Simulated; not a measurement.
# Dielectric response of CaF2 (110) films

Wanted: ε of fluorite CaF2 (110) by finite fields on slabs, and the band edges against the vacuum where run.

Calculated with an electronic-structure code; plane-wave DFT, PBE, built-in PAW, in the first sound run; inputs show where later runs differ.

Experimental background.

“Microwave characterisation of CaF2 at cryogenic temperatures using a dielectric resonator technique” (2012, arxiv:1209.0110) reports for CaF2, fluorite, by TE011 dielectric resonator (Bridgman-grown crystal machined into a cylinder, 15 K): static dielectric constant (real relative permittivity at 29.25 GHz, 15 K) 6.483 ± 0.026 [Microwave value at 29.25 GHz; abstract gives 6.484 at 15 K; uncertainty dominated by …].

This is a report of a sequence of runs, with most program output left out.

### 1. Starting point

The cell holds 12 atoms: 4 Ca and 8 F. Its edges and angles: a = 3.861 Å, b = 5.460 Å, c = 23.791 Å, α = 90.0°, β = 90.0°, γ = 90.0°. It derives from CaF2 (fluorite CaF2). Vacuum lies along c.

Structure file:

```cif
data_structure
_symmetry_space_group_name_H-M 'P 1'
_symmetry_Int_Tables_number 1
_cell_length_a 3.8608
_cell_length_b 5.4600
_cell_length_c 23.7912
_cell_angle_alpha 90.000
_cell_angle_beta 90.000
_cell_angle_gamma 90.000
_cell_volume 501.52
loop_
_atom_site_label
_atom_site_type_symbol
_atom_site_fract_x
_atom_site_fract_y
_atom_site_fract_z
_atom_site_occupancy
Ca1 Ca 0.50000 0.50000 0.37829 1
F2 F 0.00000 0.75000 0.37829 1
F3 F 0.00000 0.25000 0.37829 1
Ca4 Ca 0.00000 0.00000 0.45943 1
F5 F 0.50000 0.25000 0.45943 1
F6 F 0.50000 0.75000 0.45943 1
Ca7 Ca 0.50000 0.50000 0.54057 1
F8 F 0.00000 0.75000 0.54057 1
F9 F 0.00000 0.25000 0.54057 1
Ca10 Ca 0.00000 0.00000 0.62171 1
F11 F 0.50000 0.25000 0.62171 1
F12 F 0.50000 0.75000 0.62171 1
```

### 2. Relaxing the slab, 12 atoms, units 4

The structure is relaxed first, because levels and dipoles at a surface follow the positions of the outer atoms.

File input.yaml:

```yaml
crystal:
  lattice:
    - [3.86080303, 0.0, 0.0]
    - [0.0, 5.46, 0.0]
    - [0.0, 0.0, 23.7912045379]
  atoms:
    - { symbol: Ca, position: [0.5, 0.5, 0.3782910607] }
    - { symbol: F, position: [0.0, 0.75, 0.3782910607] }
    - { symbol: F, position: [0.0, 0.25, 0.3782910607] }
    - { symbol: Ca, position: [0.0, 0.0, 0.4594303536] }
    - { symbol: F, position: [0.5, 0.25, 0.4594303536] }
    - { symbol: F, position: [0.5, 0.75, 0.4594303536] }
    - { symbol: Ca, position: [0.5, 0.5, 0.5405696464] }
    - { symbol: F, position: [0.0, 0.75, 0.5405696464] }
    - { symbol: F, position: [0.0, 0.25, 0.5405696464] }
    - { symbol: Ca, position: [0.0, 0.0, 0.6217089393] }
    - { symbol: F, position: [0.5, 0.25, 0.6217089393] }
    - { symbol: F, position: [0.5, 0.75, 0.6217089393] }
kpoints:
  mp_grid: { grid: [8, 6, 1] }
hamiltonian:
  xc: pbe
scf:
  occupations: { method: fixed }
  convergence: { dr2_threshold: 1.0e-09 }
efield:
  axis: 3
  dipole_correction: true
  ramp_position: 0.97
  ramp_width: 0.06
relax:
  f_tol: 0.003
  max_steps: 100
output:
  eigenvalues: true
  write_potential: true
  write_density: true
  volumetric_format: npy
```

Launch:

```sh
$ dft run input.yaml --threads 4 --pin off --max-ram 12288MiB --backend cpu --events-out ev --progress --plain --runs-dir out
```

Wall time 1.8 min (4 threads of Arm Neoverse V1, shared host); peak memory 1.2 GiB.

The steps of the relaxation:

| step | energy less that of the first step (eV) | largest force component (eV/Å) |
| --- | --- | --- |
| 1 | 0.0000 | 1.2042 |
| 2 | -0.2114 | 0.4121 |
| 3 | -0.3356 | 0.2243 |
| 4 | -0.3456 | 0.0613 |
| 5 | -0.3499 | 0.0298 |
| 6 | -0.3502 | 0.0027 |

The run keeps the 4 symmetry operations that it works with, so distortions that break them were not tested.

The atoms that moved most (Å):

| atom | dx | dy | dz | length |
| --- | --- | --- | --- | --- |
| Ca7 | 0.000 | 0.000 | 0.143 | 0.143 |
| Ca4 | 0.000 | 0.000 | -0.143 | 0.143 |
| Ca1 | 0.000 | 0.000 | 0.143 | 0.143 |
| Ca10 | 0.000 | 0.000 | -0.143 | 0.143 |
| F11 | 0.000 | -0.062 | 0.063 | 0.089 |
| F12 | 0.000 | 0.062 | 0.063 | 0.089 |
| F3 | 0.000 | 0.062 | -0.063 | 0.089 |
| F2 | 0.000 | -0.062 | -0.063 | 0.089 |

This step gave:

```
gap on the k-mesh             : 5.737 eV
dipole along the normal       : 7.00e-7 e·Å
ionisation energy, upper face : 6.822 eV
electron affinity, upper face : 1.085 eV
```

Running mean over 1.93 Å of the planar mean; the ramp of the sawtooth is left out. Table of electron's electrostatic potential energy less the highest filled level by z:

z (Å), electron's electrostatic potential energy less the highest filled level (eV) and a bar from the least value:
```
      3.0       6.82 ##############################
      3.5       6.82 ##############################
      4.0       6.82 ##############################
      4.5       6.82 ##############################
      5.0       6.82 ##############################
      5.5       6.82 ##############################
      6.0       6.82 ##############################
      6.5       6.80 ##############################
      7.0       6.72 ##############################
      7.5       6.15 ############################
      8.0       3.80 ###################
      8.5       1.02 #########
      9.0      -0.34 ####
      9.5      -1.15 #
     10.0      -1.53 
     10.5      -1.29 #
     11.0      -0.69 ###
     11.5      -0.04 #####
     12.0       0.19 ######
     12.5      -0.30 ####
     13.0      -0.96 ##
     13.5      -1.46 
     14.0      -1.45 
     14.5      -0.86 ##
     15.0       0.11 ######
     15.5       2.05 #############
     16.0       4.99 #######################
     16.5       6.54 #############################
     17.0       6.77 ##############################
     17.5       6.81 ##############################
     18.0       6.82 ##############################
     18.5       6.82 ##############################
     19.0       6.82 ##############################
     19.5       6.82 ##############################
     20.0       6.82 ##############################
     20.5       6.82 ##############################
```

The relaxation took 6 steps and lowered the energy by 0.35 eV; the largest force on the free atoms ends at 0.0027 eV/Å.

The gap is 5.74 eV, with the valence edge 6.82 eV and the conduction edge 1.09 eV under the upper vacuum level.

### 3. Atoms held, 12 atoms, units 4, field 0.1 V/Å

A sawtooth potential applies the field, turning back in the middle of the vacuum. With the dipole correction the typed value is the field outside the slab. The induced dipole is small, so the SCF threshold is tight.

File input.yaml:

```yaml
crystal:
  lattice:
    - [3.86080303, 0.0, 0.0]
    - [0.0, 5.46, 0.0]
    - [0.0, 0.0, 23.7912045379]
  atoms:
    - { symbol: Ca, position: [0.5, 0.5, 0.3843058243] }
    - { symbol: F, position: [0.0, 0.7386249823, 0.3756253889] }
    - { symbol: F, position: [0.0, 0.2613750177, 0.3756253889] }
    - { symbol: Ca, position: [0.0, 0.0, 0.4534064257] }
    - { symbol: F, position: [0.5, 0.2494236404, 0.459965687] }
    - { symbol: F, position: [0.5, 0.7505763596, 0.459965687] }
    - { symbol: Ca, position: [0.5, 0.5, 0.5465935829] }
    - { symbol: F, position: [0.0, 0.7494236557, 0.5400343025] }
    - { symbol: F, position: [0.0, 0.2505763443, 0.5400343025] }
    - { symbol: Ca, position: [0.0, 0.0, 0.6156941796] }
    - { symbol: F, position: [0.5, 0.2386249728, 0.6243746153] }
    - { symbol: F, position: [0.5, 0.7613750272, 0.6243746153] }
kpoints:
  mp_grid: { grid: [8, 6, 1] }
hamiltonian:
  xc: pbe
scf:
  occupations: { method: fixed }
  convergence: { dr2_threshold: 1.0e-10 }
efield:
  axis: 3
  dipole_correction: true
  ramp_position: 0.97
  ramp_width: 0.06
  amplitude: 0.1
output:
  write_potential: true
  write_density: true
  volumetric_format: npy
```

Elapsed: 24 s, on 4 threads; peak memory 1.2 GiB; 91 s of CPU time.

Numbers from this step:

| Quantity | Value |
| --- | --- |
| gap on the k-mesh | 5.411 eV |
| dipole along the normal | 0.05388 e·Å |

The dipole is 0.0539 e·Å, and the gap on the mesh 5.411 eV.

### 4. Atoms held, 12 atoms, units 4, field -0.1 V/Å

Changes to input.yaml since step 3:

```diff
@@ -30,3 +30,3 @@
   ramp_width: 0.06
-  amplitude: 0.1
+  amplitude: -0.1
 output:
```

It took 23 s on 4 threads; peak memory 1.2 GiB; 90 s of CPU time.

The dipole is -0.0539 e·Å, and the gap on the mesh 5.411 eV.

### 5. Response with the atoms held, 12 atoms, units 4

This step: plane-wave DFT, PBE, built-in PAW; response to a field along the normal, atoms held.

The two fields give this film's response with the atoms held: the electronic part.

This step gave:

* equivalent conductor thickness p/(ε₀AE): 4.625 Å
* distance between the outer atoms: 5.918 Å
* thickness: 7.722 Å

Local field over the applied field, running mean. From the potentials at -0.1 and 0.1 V/Å; running mean over 1.93 Å, taken twice. The local field over applied field by z:

| z (Å) | local field over applied field |
| --- | --- |
| 5 | 0.999 |
| 6 | 0.986 |
| 7 | 0.903 |
| 8 | 0.686 |
| 9 | 0.478 |
| 10 | 0.417 |
| 11 | 0.437 |
| 12 | 0.452 |
| 13 | 0.431 |
| 14 | 0.419 |
| 15 | 0.510 |
| 16 | 0.738 |
| 17 | 0.931 |
| 18 | 0.991 |
| 19 | 0.999 |

Electrons, planar mean, per unit field. Induced electron density against z:

z (Å), induced electron density (e/Å³ per V/Å) and a bar from the least value:
```
      4.5    0.00000 ################
      5.0    0.00000 ################
      5.5    0.00001 #################
      6.0    0.00005 #################
      6.5    0.00015 #################
      7.0    0.00043 ###################
      7.5    0.00117 ######################
      8.0    0.00260 ##############################
      8.5    0.00269 ##############################
      9.0    0.00082 #####################
      9.5   -0.00212 ######
     10.0    0.00031 ##################
     10.5    0.00147 ########################
     11.0   -0.00043 ##############
     11.5   -0.00211 ######
     12.0    0.00072 ####################
     12.5    0.00168 #########################
     13.0    0.00037 ##################
     13.5   -0.00200 ######
     14.0    0.00136 #######################
     14.5    0.00080 ####################
     15.0   -0.00075 #############
     15.5   -0.00325 
     16.0   -0.00194 #######
     16.5   -0.00078 ############
     17.0   -0.00028 ###############
     17.5   -0.00009 ################
     18.0   -0.00003 ################
     18.5   -0.00001 ################
     19.0    0.00000 ################
     19.5    0.00000 ################
```

By hand: between -0.1 and 0.1 V/Å the dipole changes by 0.1078 e·Å, a slope of 0.5388 e·Å²/V. A perfect conductor of thickness t has p = ε₀AEt, so t = 180.95 × 0.5388 / 21.080 = 4.62 Å (e/ε₀ = 180.95 V·Å, A in Å²).

The induced dipole is that of a conductor 4.62 Å thick.

### 6. Relaxing in the field, 12 atoms, field 0.05 V/Å

This step: plane-wave DFT, PBE, built-in PAW.

Now the atoms may follow the field. A weak field makes forces of meV/Å to tens of meV/Å, so the force tolerance is set well below the usual one.

Changes to input.yaml since step 4:

```diff
@@ -30,3 +30,6 @@
   ramp_width: 0.06
-  amplitude: -0.1
+  amplitude: 0.05
+relax:
+  f_tol: 0.0006
+  max_steps: 70
 output:
```

Elapsed: 57 s, on 4 threads; peak memory 1.1 GiB; 3.7 min of CPU time.

Hardly anything moved in the relaxation; the energy changed by under 0.2 meV an atom.

Numbers from this step:

```
gap on the k-mesh       : 5.704 eV
dipole along the normal : 0.04325 e·Å
```

The relaxation took 5 steps and lowered the energy by 4.1e-4 eV; the largest force on the free atoms ends at 3.8e-4 eV/Å.

The dipole is 0.0432 e·Å, and the gap on the mesh 5.704 eV.

### 7. Field on, atoms free, 12 atoms, field -0.05 V/Å

The opposite sign, again from the field-free geometry; the difference of the two cancels what relaxes without a field.

Changes to input.yaml since step 6:

```diff
@@ -30,3 +30,3 @@
   ramp_width: 0.06
-  amplitude: 0.05
+  amplitude: -0.05
 relax:
```

Run time: 57 s. Hardware: 4 threads; peak memory 1.1 GiB.

No atom moved by 0.005 Å in the relaxation.

The relaxation took 5 steps and lowered the energy by 4.1e-4 eV; the largest force on the free atoms ends at 3.8e-4 eV/Å.

The dipole is -0.0432 e·Å, and the gap on the mesh 5.704 eV.

### 8. Response with the atoms relaxed, 12 atoms, units 4

This step: plane-wave DFT, PBE, built-in PAW; response to a field along the normal, atoms relaxed.

The two relaxed runs give the static response.

This step gave:

```yaml
equivalent_conductor_thickness_p_eps_0ae: 7.425 Å
```

Local field over the applied field, running mean. From the potentials at -0.05 and 0.05 V/Å; running mean over 1.93 Å, taken twice. Table of local field over applied field by z:

| z (Å) | local field over applied field |
| --- | --- |
| 4.01 | 1.000 |
| 4.46 | 1.000 |
| 4.91 | 0.999 |
| 5.35 | 0.997 |
| 5.65 | 0.994 |
| 6.10 | 0.981 |
| 6.54 | 0.933 |
| 6.99 | 0.857 |
| 7.43 | 0.753 |
| 7.88 | 0.572 |
| 8.33 | 0.385 |
| 8.77 | 0.242 |
| 9.07 | 0.117 |
| 9.52 | -0.0304 |
| 9.96 | -0.0224 |
| 10.41 | -0.0129 |
| 10.85 | 0.0670 |
| 11.30 | 0.200 |
| 11.75 | 0.242 |
| 12.04 | 0.242 |
| 12.49 | 0.200 |
| 12.94 | 0.0670 |
| 13.38 | -0.0129 |
| 13.83 | -0.0224 |
| 14.27 | -0.0304 |
| 14.72 | 0.117 |
| 15.02 | 0.242 |
| 15.46 | 0.385 |
| 15.91 | 0.572 |
| 16.36 | 0.753 |
| 16.80 | 0.857 |
| 17.25 | 0.933 |
| 17.69 | 0.981 |
| 18.14 | 0.994 |
| 18.44 | 0.997 |
| 18.88 | 0.999 |
| 19.33 | 1.000 |
| 19.78 | 1.000 |

The induced dipole is that of a conductor 7.42 Å thick.

### 9. Relaxing the slab, 18 atoms, units 6

This step: plane-wave DFT, PBE, built-in PAW.

System of this step: CaF2 (110), 6 units. The cell holds 18 atoms: 6 Ca and 12 F. Cell: a = 3.861 Å, b = 5.460 Å, c = 27.652 Å, α = 90.0°, β = 90.0°, γ = 90.0°. It derives from CaF2 (fluorite CaF2). Vacuum lies along c.

The next thickness, treated alike, so that differences show the interior and the faces cancel.

File input.yaml:

```yaml
crystal:
  lattice:
    - [3.86080303, 0.0, 0.0]
    - [0.0, 5.46, 0.0]
    - [0.0, 0.0, 27.6520075632]
  atoms:
    - { symbol: Ca, position: [0.5, 0.5, 0.3254736561] }
    - { symbol: F, position: [0.0, 0.75, 0.3254736561] }
    - { symbol: F, position: [0.0, 0.25, 0.3254736561] }
    - { symbol: Ca, position: [0.0, 0.0, 0.3952841937] }
    - { symbol: F, position: [0.5, 0.25, 0.3952841937] }
    - { symbol: F, position: [0.5, 0.75, 0.3952841937] }
    - { symbol: Ca, position: [0.5, 0.5, 0.4650947312] }
    - { symbol: F, position: [0.0, 0.75, 0.4650947312] }
    - { symbol: F, position: [0.0, 0.25, 0.4650947312] }
    - { symbol: Ca, position: [0.0, 0.0, 0.5349052688] }
    - { symbol: F, position: [0.5, 0.25, 0.5349052688] }
    - { symbol: F, position: [0.5, 0.75, 0.5349052688] }
    - { symbol: Ca, position: [0.5, 0.5, 0.6047158063] }
    - { symbol: F, position: [0.0, 0.75, 0.6047158063] }
    - { symbol: F, position: [0.0, 0.25, 0.6047158063] }
    - { symbol: Ca, position: [0.0, 0.0, 0.6745263439] }
    - { symbol: F, position: [0.5, 0.25, 0.6745263439] }
    - { symbol: F, position: [0.5, 0.75, 0.6745263439] }
kpoints:
  mp_grid: { grid: [8, 6, 1] }
hamiltonian:
  xc: pbe
scf:
  occupations: { method: fixed }
  convergence: { dr2_threshold: 1.0e-09 }
efield:
  axis: 3
  dipole_correction: true
  ramp_position: 0.97
  ramp_width: 0.06
relax:
  f_tol: 0.003
  max_steps: 100
output:
  eigenvalues: true
  write_potential: true
  write_density: true
  volumetric_format: npy
  elf: true
```

Run time: 3.7 min. Hardware: 4 threads; peak memory 1.7 GiB.

Relaxation path:

| step | energy less that of the first step (eV) | largest force component (eV/Å) |
| --- | --- | --- |
| 1 | 0.0000 | 1.2026 |
| 2 | -0.1799 | 0.5449 |
| 3 | -0.3176 | 0.1487 |
| 4 | -0.3251 | 0.0782 |
| 5 | -0.3277 | 0.0705 |
| 6 | -0.3284 | 0.0029 |

The run keeps the 4 symmetry operations that it works with, so distortions that break them were not tested.

The atoms that moved most (Å):

| atom | dx | dy | dz | length |
| --- | --- | --- | --- | --- |
| Ca13 | 0.000 | 0.000 | 0.149 | 0.149 |
| Ca4 | 0.000 | 0.000 | -0.149 | 0.149 |
| F2 | 0.000 | -0.061 | -0.094 | 0.112 |
| F3 | 0.000 | 0.061 | -0.094 | 0.112 |
| F18 | 0.000 | 0.061 | 0.094 | 0.112 |
| F17 | 0.000 | -0.061 | 0.094 | 0.112 |
| Ca1 | 0.000 | 0.000 | 0.093 | 0.093 |
| Ca16 | 0.000 | 0.000 | -0.093 | 0.093 |

The relaxation took 6 steps and lowered the energy by 0.33 eV; the largest force on the free atoms ends at 0.0029 eV/Å.

The gap is 5.71 eV, with the valence edge 6.74 eV and the conduction edge 1.03 eV under the upper vacuum level.

### 10. Single point, 18 atoms, units 6, field 0.1 V/Å

File input.yaml:

```yaml
crystal:
  lattice:
    - [3.86080303, 0.0, 0.0]
    - [0.0, 5.46, 0.0]
    - [0.0, 0.0, 27.6520075632]
  atoms:
    - { symbol: Ca, position: [0.5, 0.5, 0.3288407786] }
    - { symbol: F, position: [0.0, 0.7387366796, 0.3220710895] }
    - { symbol: F, position: [0.0, 0.2612633204, 0.3220710895] }
    - { symbol: Ca, position: [0.0, 0.0, 0.3898999419] }
    - { symbol: F, position: [0.5, 0.2498938268, 0.39421419] }
    - { symbol: F, position: [0.5, 0.7501061732, 0.39421419] }
    - { symbol: Ca, position: [0.5, 0.5, 0.4662242005] }
    - { symbol: F, position: [0.0, 0.7508463646, 0.4639931136] }
    - { symbol: F, position: [0.0, 0.2491536354, 0.4639931136] }
    - { symbol: Ca, position: [0.0, 0.0, 0.5337758042] }
    - { symbol: F, position: [0.5, 0.2508463568, 0.5360068848] }
    - { symbol: F, position: [0.5, 0.7491536432, 0.5360068848] }
    - { symbol: Ca, position: [0.5, 0.5, 0.6101000619] }
    - { symbol: F, position: [0.0, 0.7498938343, 0.6057858082] }
    - { symbol: F, position: [0.0, 0.2501061657, 0.6057858082] }
    - { symbol: Ca, position: [0.0, 0.0, 0.6711592229] }
    - { symbol: F, position: [0.5, 0.2387366769, 0.6779289089] }
    - { symbol: F, position: [0.5, 0.7612633231, 0.6779289089] }
kpoints:
  mp_grid: { grid: [8, 6, 1] }
hamiltonian:
  xc: pbe
scf:
  occupations: { method: fixed }
  convergence: { dr2_threshold: 1.0e-10 }
efield:
  axis: 3
  dipole_correction: true
  ramp_position: 0.97
  ramp_width: 0.06
  amplitude: 0.1
output:
  write_potential: true
  write_density: true
  volumetric_format: npy
```

The job ended after 48 s (4 threads; peak memory 1.9 GiB).

The dipole is 0.0796 e·Å, and the gap on the mesh 5.164 eV.

### 11. Atoms held, 18 atoms, units 6, field -0.1 V/Å

Changes to input.yaml since step 10:

```diff
@@ -36,3 +36,3 @@
   ramp_width: 0.06
-  amplitude: 0.1
+  amplitude: -0.1
 output:
```

Wall time 48 s (4 threads); peak memory 1.9 GiB.

The dipole is -0.0796 e·Å, and the gap on the mesh 5.165 eV.

### 12. Response with the atoms held, 18 atoms, units 6

This step: plane-wave DFT, PBE, built-in PAW; response to a field along the normal, atoms held.

Local field over the applied field, running mean. From the potentials at -0.1 and 0.1 V/Å; running mean over 1.93 Å, taken twice. Local field over applied field against z:

| z (Å) | local field over applied field |
| --- | --- |
| 4.5 | 1.000 |
| 5.0 | 0.998 |
| 5.5 | 0.995 |
| 6.0 | 0.984 |
| 6.5 | 0.956 |
| 7.0 | 0.896 |
| 7.5 | 0.798 |
| 8.0 | 0.676 |
| 8.5 | 0.558 |
| 9.0 | 0.473 |
| 9.5 | 0.428 |
| 10.0 | 0.418 |
| 10.5 | 0.424 |
| 11.0 | 0.436 |
| 11.5 | 0.445 |
| 12.0 | 0.447 |
| 12.5 | 0.444 |
| 13.0 | 0.440 |
| 13.5 | 0.437 |
| 14.0 | 0.436 |
| 14.5 | 0.438 |
| 15.0 | 0.443 |
| 15.5 | 0.446 |
| 16.0 | 0.446 |
| 16.5 | 0.439 |
| 17.0 | 0.428 |
| 17.5 | 0.419 |
| 18.0 | 0.422 |
| 18.5 | 0.455 |
| 19.0 | 0.528 |
| 19.5 | 0.638 |
| 20.0 | 0.762 |
| 20.5 | 0.870 |
| 21.0 | 0.942 |
| 21.5 | 0.978 |
| 22.0 | 0.993 |
| 22.5 | 0.998 |
| 23.0 | 0.999 |
| 23.5 | 1.000 |

The induced dipole is that of a conductor 6.83 Å thick.

[end of part 1 of 2]

[Logs are printed without paths, hosts, clocks, repeated set-up lines and the standing remarks that a program may print on its own settings, such as how far it seeks lower states.]

[Hosts, paths, dates, database ids (printed as entryN), source tags and the programs' standing remarks are cut or masked in the printed files.]

[Maps of the electrostatic potential energy from the program leave out the sawtooth potential of an applied field or a dipole correction, so their vacuum need not be flat; planar profiles and work functions include it.]
